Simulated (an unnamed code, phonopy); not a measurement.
## ScAl3: free energy at 0 K against volume, fitted and tested on a withheld row

System: ScAl3, 1 Sc and 3 Al in the cell, space group Pm-3m. From the study “ScAl3 (Pm-3m): a volume series of phonon spectra”.

Method: DFT PBEsol, scalar-relativistic, plane waves, PAW; PAW set soft_1 (unnamed code). Settings shared by all rows: cutoff 420 eV. The q-mesh is coarse, and the expansion can converge slowly with it.

The table, with one value held back:

```csv
volume (Å³/atom),free energy at 0 K (meV/atom)
16.361,7.32
16.614,2.76
16.867,?
17.12,0.58
17.373,2.61
17.71,8.21
```

Choose a law, fit it, and give the withheld free energy at 0 K (volume = 16.867 Å³/atom).

**Law.** Energy against volume follows the Birch–Murnaghan form, which is a polynomial in the Eulerian strain: second order (which fixes B′ at 4), a parabola in t = (V/17.12)^(−2/3) − 1. In symbols, E = c0 + c1 t + c2 t², with free energy at 0 K in meV/atom.

**Fit.** Least squares on 5 rows gives c0 = 0.57736, c1 = -105.413 and c2 = 10586.7.

```csv
volume (Å³/atom),t,computed,fit,computed − fit
16.361,0.030693,7.32,7.315,0.005
16.614,0.020202,2.76,2.769,-0.009
17.12,0,0.58,0.577,0.003
17.373,-0.0097323,2.61,2.606,0.004
17.71,-0.022335,8.21,8.213,-0.003
```

The slope vanishes at t = 0.004979, so the minimum lies at V = 17.12 × (1 + t)^(−3/2) = 16.99 Å³/atom. There B = V d²E/dV² = (4/9)(1 + t)² (d²E/dt²) / V = 89.6 GPa.

**Prediction.** At volume = 16.867 Å³/atom, t = 0.009975, so the law predicts 0.579 meV/atom. The computed value is 0.57 meV/atom, 0.009 below the prediction. The row lies between fitted rows, so this is an interpolation. The miss is 1.8 times the rms residual of the fit, 0.005.

Measured cost of this study's runs, whether or not they are used above (unnamed code, PBEsol, ScAl3, 4 atoms, cutoff 420 eV), all on 8 threads of Arm Neoverse V1, shared host:

| run | k-mesh | q-mesh | runs | wall time |
| --- | --- | --- | --- | --- |
| SCF | 4×4×4 | – | 1 | 0.92 s |
| cell relaxation | 10×10×10 | – | 2 | 2.4 to 2.5 s each |
| DFPT phonons | 10×10×10 | 2×2×2 | 6 | 54 to 60 s each |
| SCF | 10×10×10 | – | 5 | 0.73 to 1.1 s each |

[Logs are printed without paths, hosts, clocks, repeated set-up lines and the standing remarks that a program may print on its own settings, such as how far it seeks lower states.]

[Hosts, paths, dates, database ids (printed as entryN), source tags and the programs' standing remarks are cut or masked in the printed files.]

[A step with changed settings may run another functional than the one named; its input shows which.]
